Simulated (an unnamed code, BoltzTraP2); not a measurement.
## MgO: polar coupling, polarons and model mobilities: linear response at Γ

unnamed code; DFT PBEsol, scalar-relativistic, plane waves, PAW.

The response to fields and displacements at Γ gives ε∞, the Born charges and the optical modes.

Input file input.yaml:

```yaml
crystal:
  lattice:
    - [2.9089386676, -2.858e-07, 0.0]
    - [-1.4544690863, 2.5192149271, 0.0]
    - [0.0, 0.0, 2.6572080787]
  atoms:
    - { symbol: Mg, position: [0.0, 0.0, 0.0] }
    - { symbol: O, position: [0.3333333333, 0.6666666667, 0.5] }
kpoints:
  mp_grid: { grid: [9, 9, 8] }
hamiltonian:
  xc: pbesol
scf:
  occupations: { method: fixed }
output:
  eigenvalues: true
phonons:
  method: dfpt
  dielectric: true
  rigid_motions: translations
```

Launch:

```console
$ dft run input.yaml --threads 2 --pin off --max-ram 5120MiB --backend cpu --events-out ev --progress --plain --runs-dir out
```

Before running it: what should come out for the Born charge?

Neutrality makes the Born charges add up to zero. The most electronegative element, O, alone carries negative charge.

This step gave:

```
Γ frequencies                : 0, 0, 0, 327.4, 327.4, 337 cm⁻¹ (negative: imaginary), no LO-TO term
gap on the ground-state mesh : 3.141 eV
```

ε∞:

```
3.45 0.00 0.00
0.00 3.45 0.00
0.00 0.00 3.52
```

ε₀ (ions relaxed, fixed cell):

```
13.05  0.00  0.00
 0.00 13.05  0.00
 0.00  0.00 13.70
```

Born charge (rows field, columns displacement) (e), principal values of the symmetric part by kind of site:

```csv
atom,atoms with these values,low,middle,high,mean
Mg1,1,1.98,1.98,2.10,2.02
O2,1,-2.10,-1.98,-1.98,-2.02
```

In full for O2:

```
-1.98  0.00  0.00
 0.00 -1.98  0.00
 0.00  0.00 -2.10
```

Transverse modes. Lines of the infrared spectrum (strongest = 100):

```csv
position (cm⁻¹),label,"IR intensity ((D/A)^2/amu), degenerate modes summed, relative"
327,E',100
337,A2'',56
```

No LO-TO term; unit eigenvectors of the mass-weighted matrix. The modes at Γ (shares of kinetic energy by element, %):

```csv
mode,frequency (cm⁻¹),symmetry,Mg %,O %
1,0.0,-,60,40
2,0.0,-,60,40
3,0.0,-,60,40
4,327.4,E',40,60
5,327.4,E',40,60
6,337.0,A2'',40,60
```

Displacements in mode 5 (327.4 cm⁻¹), the largest set to 1:
```
Mg1 -0.66  0.00  0.00
O2   1.00  0.00  0.00
```

Displacements in mode 6 (337.0 cm⁻¹), the largest set to 1:
```
Mg1  0.00  0.00 -0.66
O2   0.00  0.00  1.00
```

The run (unnamed code, DFPT phonons, PBEsol, MgO, 2 atoms, k-mesh 9×9×8, cutoff 420 eV) took 32 s on 2 threads of Arm Neoverse V2, shared host.

[Launcher and loader lines and one remark on files are left out of these logs.]

[Logs are printed without paths, hosts, clocks, repeated set-up lines and the standing remarks that a program may print on its own settings, such as how far it seeks lower states.]

[Hosts, paths, dates, database ids (printed as entryN), source tags and the programs' standing remarks are cut or masked in the printed files.]
